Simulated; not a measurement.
**Amorphous SnO2 (72 atoms): a short ab initio trajectory**

How do the atoms of amorphous SnO2 (72 atoms) move, and what local order do they keep?

Calculated with an electronic-structure code; Kohn-Sham DFT, PBE, PAW (set soft_2), plane waves.

## (1) The structure

The cell holds 72 atoms: 24 Sn and 48 O. Cell: a = 9.851 Å, b = 9.851 Å, c = 9.851 Å, α = 90.0°, β = 90.0°, γ = 90.0°. 72 atoms (24 Sn, 48 O) placed at random at 6.03 g/cm³, melted at 5000 K for 10 ps at fixed volume with the Morse and Coulomb pair potential with partial charges (Pedone, Malavasi, Menziani, Cormack and Segre, J. Phys. Chem. B 110, 11780 (2006)). Quenched from 5000 K to 300 K at 50 K/ps and fixed volume, held 10 ps at zero pressure, then minimised at fixed cell.

Before any run, some limits are plain. The quench rate of 50 K/ps far exceeds what a furnace or splat quench reaches, so expect more defects and frozen-in strain than in a real sample. The starting topology of bonds comes from the classical model. The Brillouin zone is sampled at Γ only, in a cell whose shortest periodic width is 10 Å.

## (2) Dynamics at 400 K

A Langevin thermostat couples each atom to a heat bath, at the price of damped dynamics. The time step is 1.0 fs.

File input.yaml:

```yaml
crystal:
  lattice:
    - [9.85089, 0.0, 0.0]
    - [0.0, 9.85089, 0.0]
    - [0.0, 0.0, 9.85089]
  atoms:
    - { symbol: Sn, position: [0.73091, 0.67318, 0.33118] }
    - { symbol: Sn, position: [0.04728, 0.22312, 0.43013] }
    - { symbol: Sn, position: [0.50768, 0.18186, 0.09938] }
    - { symbol: Sn, position: [0.77408, 0.46414, 0.57574] }
    - { symbol: Sn, position: [0.22104, 0.70104, 0.38794] }
    - { symbol: Sn, position: [0.49284, 0.71835, 0.59705] }
    - { symbol: Sn, position: [0.98468, 0.20446, 0.94124] }
    - { symbol: Sn, position: [0.20755, 0.46836, 0.74904] }
    - { symbol: Sn, position: [0.20905, 0.03665, 0.17425] }
    - { symbol: Sn, position: [0.57968, 0.99695, 0.47804] }
    - { symbol: Sn, position: [0.83051, 0.02655, 0.23922] }
    - { symbol: Sn, position: [0.98276, 0.7261, 0.11957] }
    - { symbol: Sn, position: [0.83476, 0.53879, 0.93722] }
    - { symbol: Sn, position: [0.99484, 0.69061, 0.64048] }
    - { symbol: Sn, position: [0.25344, 0.80454, 0.89346] }
    - { symbol: Sn, position: [0.36661, 0.2952, 0.43695] }
    - { symbol: Sn, position: [0.49691, 0.858, 0.12977] }
    - { symbol: Sn, position: [0.20196, 0.98672, 0.60043] }
    - { symbol: Sn, position: [0.46435, 0.54394, 0.05616] }
    - { symbol: Sn, position: [0.12007, 0.4241, 0.18047] }
    - { symbol: Sn, position: [0.79192, 0.92496, 0.87018] }
    - { symbol: Sn, position: [0.81306, 0.1384, 0.62617] }
    - { symbol: Sn, position: [0.52721, 0.3858, 0.77459] }
    - { symbol: Sn, position: [0.75446, 0.37078, 0.20368] }
    - { symbol: O, position: [0.87584, 0.54061, 0.741] }
    - { symbol: O, position: [0.5752, 0.96493, 0.2752] }
    - { symbol: O, position: [0.38038, 0.01324, 0.06401] }
    - { symbol: O, position: [0.36483, 0.37272, 0.63556] }
    - { symbol: O, position: [0.63784, 0.92114, 0.99748] }
    - { symbol: O, position: [0.36336, 0.19015, 0.2465] }
    - { symbol: O, position: [0.85472, 0.74294, 0.96438] }
    - { symbol: O, position: [0.70464, 0.17578, 0.17859] }
    - { symbol: O, position: [0.36515, 0.47575, 0.8786] }
    - { symbol: O, position: [0.89231, 0.83802, 0.71994] }
    - { symbol: O, position: [0.63076, 0.52425, 0.92389] }
    - { symbol: O, position: [0.40129, 0.91646, 0.54838] }
    - { symbol: O, position: [0.5291, 0.19048, 0.47398] }
    - { symbol: O, position: [0.09082, 0.32192, 0.81471] }
    - { symbol: O, position: [0.84589, 0.34418, 0.00032] }
    - { symbol: O, position: [0.85094, 0.82484, 0.24765] }
    - { symbol: O, position: [0.55637, 0.38317, 0.14608] }
    - { symbol: O, position: [0.66536, 0.99849, 0.66928] }
    - { symbol: O, position: [0.39174, 0.74498, 0.7579] }
    - { symbol: O, position: [0.04261, 0.06377, 0.29354] }
    - { symbol: O, position: [0.12684, 0.8542, 0.05537] }
    - { symbol: O, position: [0.86313, 0.63478, 0.48987] }
    - { symbol: O, position: [0.38438, 0.62937, 0.45817] }
    - { symbol: O, position: [0.51372, 0.23988, 0.9112] }
    - { symbol: O, position: [0.12961, 0.81066, 0.53074] }
    - { symbol: O, position: [0.23806, 0.14941, 0.49508] }
    - { symbol: O, position: [0.13209, 0.22104, 0.08149] }
    - { symbol: O, position: [0.69316, 0.30786, 0.68501] }
    - { symbol: O, position: [0.90781, 0.03348, 0.05068] }
    - { symbol: O, position: [0.13311, 0.66801, 0.80334] }
    - { symbol: O, position: [0.28142, 0.86702, 0.28121] }
    - { symbol: O, position: [0.78061, 0.0677, 0.43208] }
    - { symbol: O, position: [0.86533, 0.11052, 0.81467] }
    - { symbol: O, position: [0.2037, 0.96795, 0.79432] }
    - { symbol: O, position: [0.94553, 0.32596, 0.26239] }
    - { symbol: O, position: [0.12861, 0.54492, 0.58] }
    - { symbol: O, position: [0.30117, 0.4985, 0.15913] }
    - { symbol: O, position: [0.0329, 0.53684, 0.02967] }
    - { symbol: O, position: [0.69959, 0.46361, 0.38227] }
    - { symbol: O, position: [0.59697, 0.55147, 0.64549] }
    - { symbol: O, position: [0.08348, 0.63418, 0.26779] }
    - { symbol: O, position: [0.57158, 0.68221, 0.19796] }
    - { symbol: O, position: [0.01346, 0.08116, 0.58109] }
    - { symbol: O, position: [0.81347, 0.56586, 0.16417] }
    - { symbol: O, position: [0.63141, 0.78678, 0.47039] }
    - { symbol: O, position: [0.90185, 0.31165, 0.53445] }
    - { symbol: O, position: [0.38479, 0.7319, 0.02549] }
    - { symbol: O, position: [0.18415, 0.3613, 0.36507] }
kpoints:
  mp_grid: { grid: [1, 1, 1] }
hamiltonian:
  xc: pbe
scf:
  occupations: { method: fixed }
output:
  forces: true
md:
  timestep: 1.0
  n_steps: 250
  ensemble: nvt_langevin
  temperature: 400
  initial_velocities: maxwell_boltzmann
  seed: 3765
```

Launch:

```sh
$ dft run input.yaml --threads 4 --pin off --max-ram 8192MiB --backend cpu --events-out ev --progress --plain --runs-dir out
```

Numbers of over 12 decimals in the logs are rounded to 6 here.

What it wrote:

```text
Warning: md: disabling space-group detection — thermal motion breaks the input geometry's symmetry, so no spatial operation reduces the k-mesh or symmetrises the density; time reversal is kept, so that k and −k are solved as one point where they differ and the mesh holds both, and exact exchange and, on two spinor components, a DFT+U term hold to it where the run has them: [...]
Engine: dft, aarch64-unknown-linux-gnu
Pseudopotentials: kind: paw
Pseudopotential: Sn, paw, valence charge 14, recommended cutoff 420 eV (normal), Sn.paw
Pseudopotential: O, paw, valence charge 6, recommended cutoff 420 eV (normal), O.paw
[... 5 lines on functional and potentials left out ...]
Crystal: 72 atoms, lattice volume = 955.931 Å³
Basis set: ecut = 420 eV, 18805 PW (Γ), exchange–correlation on 144×144×144 points (8 copies of the dense FFT grid, shifted against one another)
Bands: 384, of which v1, the nominal top of the filled ones, is band 312 counted from 1 (311 counted from 0)
Symmetry: 1 space group operations
k-points: 1
[... 5 lines on functional and potentials left out ...]
Initial density: superposition of atomic densities (neutral atoms: chi_scale 0, normalization atom), corrected by the library's trained network
Initial wavefunctions: pseudopotential atomic-orbital guess
Functional: x = pbe(κ = 0.804, μ = 0.219515), c = pbe(β = 0.066725)
SCF iter   1: F=—  HF=-171794.928990 eV  |F-HF|=—  |Δ(HF+E_count)|=         —  Δρ=3.87e-3  dr2=1.19e-1  ethr=1.77e-3  ⟨swp⟩=4.0  Hψ=1239  notcnv=0  defer=70
preconditioner: auto → Resta (q_TF=auto, 2.541 Å⁻¹)  ε∞=3.5  [insulator: Δε(μ)=0.309 eV  Ē_g=18.891 eV  n_scr=250 (ndim 8)  ℏωp=30.0 eV  f_vac=0.092  ε∞_Penn≈3.5]
SCF iter   2: F=—  HF=-171794.936141 eV  |F-HF|=—  |Δ(HF+E_count)|=   7.15e-3  Δρ=1.97e-3  dr2=2.22e-2  ethr=1.91e-5  ⟨swp⟩=3.0  Hψ=731  notcnv=0  defer=70
SCF iter   3: F=—  HF=-171794.936313 eV  |F-HF|=—  |Δ(HF+E_count)|=   1.72e-4  Δρ=9.02e-4  dr2=7.34e-3  ethr=3.55e-6  ⟨swp⟩=2.0  Hψ=495  notcnv=0  defer=70
SCF iter   4: F=—  HF=-171794.936821 eV  |F-HF|=—  |Δ(HF+E_count)|=   5.08e-4  Δρ=3.23e-4  dr2=1.03e-3  ethr=1.18e-6  ⟨swp⟩=2.0  Hψ=479  notcnv=0  defer=70
SCF iter   5: F=—  HF=-171794.936855 eV  |F-HF|=—  |Δ(HF+E_count)|=   3.40e-5  Δρ=1.53e-4  dr2=2.24e-4  ethr=1.66e-7  ⟨swp⟩=2.0  Hψ=493  notcnv=0  defer=69
SCF iter   6: F=—  HF=-171794.936922 eV  |F-HF|=—  |Δ(HF+E_count)|=   6.74e-5  Δρ=7.03e-5  dr2=4.96e-5  ethr=3.59e-8  ⟨swp⟩=2.0  Hψ=481  notcnv=0  defer=64
SCF iter   7: F=—  HF=-171794.937928 eV  |F-HF|=—  |Δ(HF+E_count)|=   1.01e-3  Δρ=2.82e-5  dr2=7.98e-6  ethr=7.95e-9  ⟨swp⟩=2.0  Hψ=614  notcnv=0  defer=64
SCF iter   8: F=—  HF=-171794.937933 eV  |F-HF|=—  |Δ(HF+E_count)|=   4.79e-6  Δρ=1.31e-5  dr2=1.86e-6  ethr=1.28e-9  ⟨swp⟩=2.0  Hψ=485  notcnv=0  defer=64
SCF iter   9: F=—  HF=-171794.937934 eV  |F-HF|=—  |Δ(HF+E_count)|=   1.34e-6  Δρ=5.91e-6  dr2=3.52e-7  ethr=2.98e-10  ⟨swp⟩=2.0  Hψ=485  notcnv=0  defer=64
SCF iter  10: F=—  HF=-171794.937935 eV  |F-HF|=—  |Δ(HF+E_count)|=   2.00e-7  Δρ=2.87e-6  dr2=8.13e-8  ethr=1.15e-11  ⟨swp⟩=5.0  Hψ=1270  notcnv=0
SCF iter  11: F=-171794.937935 eV  HF=-171794.937935 eV  |F-HF|=2.12e-9  |Δ(HF+E_count)|=   4.70e-8  Δρ=1.48e-6  dr2=2.15e-8  ethr=1.15e-11  ⟨swp⟩=4.0  Hψ=1036  notcnv=0
SCF 1 converged in 11 iterations: F = -171794.937935 eV  dr2 = 2.15e-8
  greatest PAW one-centre occupation: 0.997 electrons in one spin orbital (limit 2), on the Sn atom at site 16 (counted from 0), in its partial waves of l = 2
md step     0: t =     0.00 fs  T =   394.4 K  F+E_penalty+E_count = -171794.93793467 eV  E_kin = 3.670984 eV  (11 SCF iters)
[...]
md step     1: t =     1.00 fs  T =   398.6 K  F+E_penalty+E_count = -171794.90150584 eV  E_kin = 3.709800 eV  (8 SCF iters)
[...]
md step     2: t =     2.00 fs  T =   401.5 K  F+E_penalty+E_count = -171794.84918037 eV  E_kin = 3.736833 eV  (8 SCF iters)
md step     3: t =     3.00 fs  T =   395.2 K  F+E_penalty+E_count = -171794.78603679 eV  E_kin = 3.678198 eV  (9 SCF iters)
md step     4: t =     4.00 fs  T =   384.4 K  F+E_penalty+E_count = -171794.71415306 eV  E_kin = 3.577486 eV  (8 SCF iters)
md step     5: t =     5.00 fs  T =   372.0 K  F+E_penalty+E_count = -171794.63820000 eV  E_kin = 3.462263 eV  (6 SCF iters)
md step     6: t =     6.00 fs  T =   377.0 K  F+E_penalty+E_count = -171794.56736234 eV  E_kin = 3.509068 eV  (6 SCF iters)
md step     7: t =     7.00 fs  T =   372.5 K  F+E_penalty+E_count = -171794.50657331 eV  E_kin = 3.466704 eV  (6 SCF iters)
md step     8: t =     8.00 fs  T =   369.8 K  F+E_penalty+E_count = -171794.45877763 eV  E_kin = 3.441687 eV  (6 SCF iters)
md step     9: t =     9.00 fs  T =   370.9 K  F+E_penalty+E_count = -171794.42680320 eV  E_kin = 3.451577 eV  (6 SCF iters)
md step    10: t =    10.00 fs  T =   381.8 K  F+E_penalty+E_count = -171794.41610024 eV  E_kin = 3.552969 eV  (8 SCF iters)
md step    11: t =    11.00 fs  T =   392.8 K  F+E_penalty+E_count = -171794.42727530 eV  E_kin = 3.656131 eV  (6 SCF iters)
md step    12: t =    12.00 fs  T =   389.6 K  F+E_penalty+E_count = -171794.45415248 eV  E_kin = 3.625757 eV  (6 SCF iters)
md step    13: t =    13.00 fs  T =   395.7 K  F+E_penalty+E_count = -171794.49836954 eV  E_kin = 3.683076 eV  (6 SCF iters)
md step    14: t =    14.00 fs  T =   387.9 K  F+E_penalty+E_count = -171794.55840236 eV  E_kin = 3.610337 eV  (6 SCF iters)
md step    15: t =    15.00 fs  T =   394.7 K  F+E_penalty+E_count = -171794.62303894 eV  E_kin = 3.673229 eV  (6 SCF iters)
md step    16: t =    16.00 fs  T =   388.3 K  F+E_penalty+E_count = -171794.68542908 eV  E_kin = 3.613347 eV  (6 SCF iters)
md step    17: t =    17.00 fs  T =   391.6 K  F+E_penalty+E_count = -171794.74343325 eV  E_kin = 3.644886 eV  (6 SCF iters)
md step    18: t =    18.00 fs  T =   390.1 K  F+E_penalty+E_count = -171794.78984767 eV  E_kin = 3.630163 eV  (6 SCF iters)
md step    19: t =    19.00 fs  T =   388.2 K  F+E_penalty+E_count = -171794.82237426 eV  E_kin = 3.613191 eV  (6 SCF iters)
md step    20: t =    20.00 fs  T =   391.6 K  F+E_penalty+E_count = -171794.83778670 eV  E_kin = 3.644157 eV  (9 SCF iters)
md step    21: t =    21.00 fs  T =   395.4 K  F+E_penalty+E_count = -171794.83543545 eV  E_kin = 3.680003 eV  (6 SCF iters)
md step    22: t =    22.00 fs  T =   396.8 K  F+E_penalty+E_count = -171794.81560799 eV  E_kin = 3.692698 eV  (6 SCF iters)
md step    23: t =    23.00 fs  T =   403.1 K  F+E_penalty+E_count = -171794.78126988 eV  E_kin = 3.751320 eV  (6 SCF iters)
[...]
md step   243: t =   243.00 fs  T =   389.0 K  F+E_penalty+E_count = -171793.56180597 eV  E_kin = 3.620388 eV  (7 SCF iters)
md step   244: t =   244.00 fs  T =   389.6 K  F+E_penalty+E_count = -171793.60298808 eV  E_kin = 3.625553 eV  (7 SCF iters)
md step   245: t =   245.00 fs  T =   385.8 K  F+E_penalty+E_count = -171793.66353739 eV  E_kin = 3.590165 eV  (6 SCF iters)
md step   246: t =   246.00 fs  T =   385.5 K  F+E_penalty+E_count = -171793.73319680 eV  E_kin = 3.587619 eV  (6 SCF iters)
md step   247: t =   247.00 fs  T =   389.4 K  F+E_penalty+E_count = -171793.80850272 eV  E_kin = 3.623791 eV  (7 SCF iters)
md step   248: t =   248.00 fs  T =   390.9 K  F+E_penalty+E_count = -171793.88287303 eV  E_kin = 3.638427 eV  (7 SCF iters)
md step   249: t =   249.00 fs  T =   407.5 K  F+E_penalty+E_count = -171793.95619921 eV  E_kin = 3.792910 eV  (7 SCF iters)
[...]
md step   250: t =   250.00 fs  T =   413.8 K  F+E_penalty+E_count = -171794.02626906 eV  E_kin = 3.851235 eV  (9 SCF iters)
SCF converged after 9 iterations
Free energy (F): -171794.026269 eV
Harris-Foulkes:  -171794.026269 eV  (|F-HF|=4.16e-8)
Internal energy: -171794.026269 eV  (E = F + TS)
E sigma→0 (E₀):  -171794.026269 eV
Fermi energy:    8.144879 eV
--- Per-component energies (eV) ---
  E_band       = -2339.929681
  E_kinetic    = 12931.756766
  E_local      = -41317.846759  (includes V_loc(G=0)·N_el)
  E_nonlocal   = 1604.056996
  E_hartree    = 20908.577103
  E_xc         = -12646.351713
  E_vxc        = -6746.647845  (∫ρ·V_xc dr)
  E_paw        = -107110.904333  (= ΣΔE_a)
  E_vpaw       = -10628.514406  (= ΣTr[D̂ρ^β])
  E_aug_tail   = 0.116471  (compensation charges beyond the density's cutoff)
  E_ewald      = -46163.430801
  E_smearing   = -0.000000  (= −TS)
  E_closure    = 0.000000  (closes the sum)
  Σ components = -171794.026269   (vs F -171794.026269, Δ=0.00e0)
--- Forces (eV/Å), atoms counted from 1 ---
  atom   1  Sn     0.45645905    -0.13938643    -1.39548546
  atom   2  Sn    -0.62257393    -0.18615108     0.61635880
  atom   3  Sn    -0.20572371     0.23413810    -0.59554114
  atom   4  Sn     1.67866431    -0.78951910     1.47978051
  atom   5  Sn     1.53569986     0.96663657     0.31807759
  atom   6  Sn    -0.04842789    -0.52801334     1.09554593
  atom   7  Sn     0.65705378     1.79838008     0.19949211
  atom   8  Sn    -0.67174121    -0.87508842    -0.67762253
  atom   9  Sn     0.03845610    -0.24326405     0.22544436
  atom  10  Sn     0.24780960     1.63225231     0.37302994
  atom  11  Sn    -0.53701808     0.08917947     0.55140883
  atom  12  Sn    -0.00802521     1.62590474    -0.41336097
  atom  13  Sn     0.30041729    -0.37326889    -0.10220817
  atom  14  Sn     0.60521504    -0.33198910    -0.04598132
[...]
atom  71  O      0.85096648    -0.55171442    -0.18513331
  atom  72  O      0.02095074    -0.51400846    -0.19974504
  max |Σ_I F_I| component: 4.95e-5 eV/Å
--- MD trajectory: 250 steps, t = 0.0 → 250.0 fs ---
  final state: T = 413.8 K   F+E_penalty+E_count = -171794.02626906 eV   E_kin = 3.851235 eV
```

The job ended after 39 min (4 threads of Arm Neoverse V1, shared host; peak memory 1.4 GiB).

Reading the cycles: dr2 is the Hartree energy of the density residual (eV), the measure of convergence; HF is the Harris–Foulkes estimate of the energy, which meets the free energy F at convergence.

The program notes that it switched symmetry off.

The trajectory, sampled:

```tsv
time (fs)	T (K)	potential (meV/atom)
0.0	394	0.0
17.0	392	2.7
33.0	367	12.6
50.0	335	17.0
67.0	382	15.7
83.0	408	11.5
100.0	368	16.7
117.0	397	14.6
133.0	444	14.4
150.0	488	9.3
167.0	435	16.6
183.0	458	16.7
200.0	477	13.3
217.0	457	17.4
233.0	435	13.3
250.0	414	12.7
```

Mean square displacement from the first frame to the last: Sn 0.030 Å², O 0.064 Å².

Table of mean square displacement by time lag:

```tsv
time lag (fs)	O (Å²)	Sn (Å²)
1.0	6.4e-5	9.1e-6
6.0	0.00221	3.2e-4
11.0	0.00698	0.00104
16.0	0.0135	0.00210
21.0	0.0208	0.00345
26.0	0.0278	0.00500
32.0	0.0350	0.00706
37.0	0.0397	0.00886
42.0	0.0432	0.0107
47.0	0.0460	0.0125
52.0	0.0482	0.0143
57.0	0.0502	0.0160
63.0	0.0523	0.0179
68.0	0.0540	0.0195
73.0	0.0554	0.0210
78.0	0.0565	0.0225
83.0	0.0573	0.0238
88.0	0.0577	0.0252
94.0	0.0579	0.0267
99.0	0.0582	0.0280
104.0	0.0586	0.0292
109.0	0.0591	0.0304
114.0	0.0598	0.0316
119.0	0.0604	0.0327
125.0	0.0612	0.0341
```

Over the second half of 250 fs the temperature averages 444 K with swings of 33 K r.m.s. From first frame to last O has the largest mean square displacement, 0.064 Å² at the end; the farthest move is 0.49 Å. The count of bonds goes from 133 in the first frame to 135 in the last, by one set of cutoffs: 1 pairs passed out of them and 3 came within. The run spans 0.25 ps, too short for its means to be equilibrium values.

## (3) Structure statistics late in the run

The g(r) is a mean over the second half; what follows it is taken at the last frame.

Density 6.28 g/cm³, 13.28 Å³ an atom.

Mean of 14 frames. g(r), total and by pair (bins of 0.1 Å):

```tsv
r (Å)	total	O-O	O-Sn	Sn-Sn
1.75	0.00	0.00	0.00	0.00
1.85	0.07	0.00	0.16	0.00
1.95	1.76	0.00	3.95	0.00
2.05	3.77	0.00	8.48	0.00
2.15	2.33	0.00	5.25	0.00
2.25	0.79	0.00	1.78	0.00
2.35	0.34	0.14	0.64	0.00
2.45	0.28	0.39	0.24	0.00
2.55	0.51	1.10	0.04	0.00
2.65	0.93	1.97	0.11	0.00
2.75	1.25	2.65	0.17	0.00
2.85	1.08	2.26	0.18	0.00
2.95	1.16	2.46	0.15	0.00
3.05	1.18	2.19	0.27	0.78
3.15	1.12	1.92	0.26	1.33
3.25	1.20	1.63	0.36	2.81
3.35	1.01	1.16	0.52	2.31
3.45	0.78	0.84	0.64	1.08
3.55	0.94	0.64	0.87	2.40
3.65	0.90	0.52	0.89	2.44
3.75	0.97	0.47	0.96	3.02
3.85	0.90	0.58	1.05	1.58
3.95	0.99	0.67	1.10	1.79
4.05	1.08	0.89	1.23	1.21
4.15	0.95	0.80	1.23	0.39
4.25	1.01	0.68	1.53	0.30
4.35	0.92	0.67	1.26	0.55
4.45	0.96	0.76	1.30	0.43
4.55	1.05	0.69	1.50	0.67
4.65	1.09	0.74	1.48	0.94
4.75	1.03	0.76	1.38	0.71
4.85	1.01	0.92	1.20	0.59
```

Bonds by pair of elements; cutoffs follow the first minimum of g(r), held within bounds set by covalent radii, and pairs that aren't listed don't count as bonded:

```tsv
pair A-B	cutoff (Å)	bonds	mean length (Å)	spread (Å)	shortest (Å)	B about A	A about B
O-Sn	2.58	135	2.10	0.104	1.92	2.81	5.62
```

How many atoms have how many bonded neighbours:

```tsv
element	mean	2	3	4	5	6
O	2.81	10	37	1	0	0
Sn	5.62	0	0	0	9	15
```

Bond angles (no mean is given where the spread exceeds 20°):

```tsv
angle	count	mean (°)	spread (°)
O-Sn-O	315	-	-
Sn-O-Sn	127	117	17.5
```

Bond length by coordination (bonds to H left out):

```tsv
element	coordination	atoms	mean bond length (Å)
O	2	10	2.03
O	3	37	2.10
O	4	1	2.24
Sn	5	9	2.07
Sn	6	15	2.11
```

Rings of the network by King's shortest-path rule, up to 12 atoms, one path for each pair of neighbours; H, halogens, alkali and alkaline-earth atoms are left out, and the last column divides by all other atoms, bonded or not:

```tsv
ring size (atoms)	rings	per network atom
4	27	0.375
6	62	0.861
8	81	1.12
10	29	0.403
12	2	0.028
```

For some of the pairs, g(r) has its first main peak near 2.8 Å (O-O) and 2.1 Å (O-Sn). Counting bonds as in the table, 77 % of O atoms have 3 and 62 % of Sn atoms have 6 bonded neighbours. Bonds at O atoms with 2 neighbours average 2.03 Å, against 2.10 Å at those with 3. Rings of 8 atoms are the most common (40 % of those counted); sizes run from 4 to 12, where the search stops.

(Continued in part 2 of 2.)

[Logs are printed without paths, hosts, clocks, repeated set-up lines and the standing remarks that a program may print on its own settings, such as how far it seeks lower states.]

[Hosts, paths, dates, database ids (printed as entryN), source tags and the programs' standing remarks are cut or masked in the printed files.]
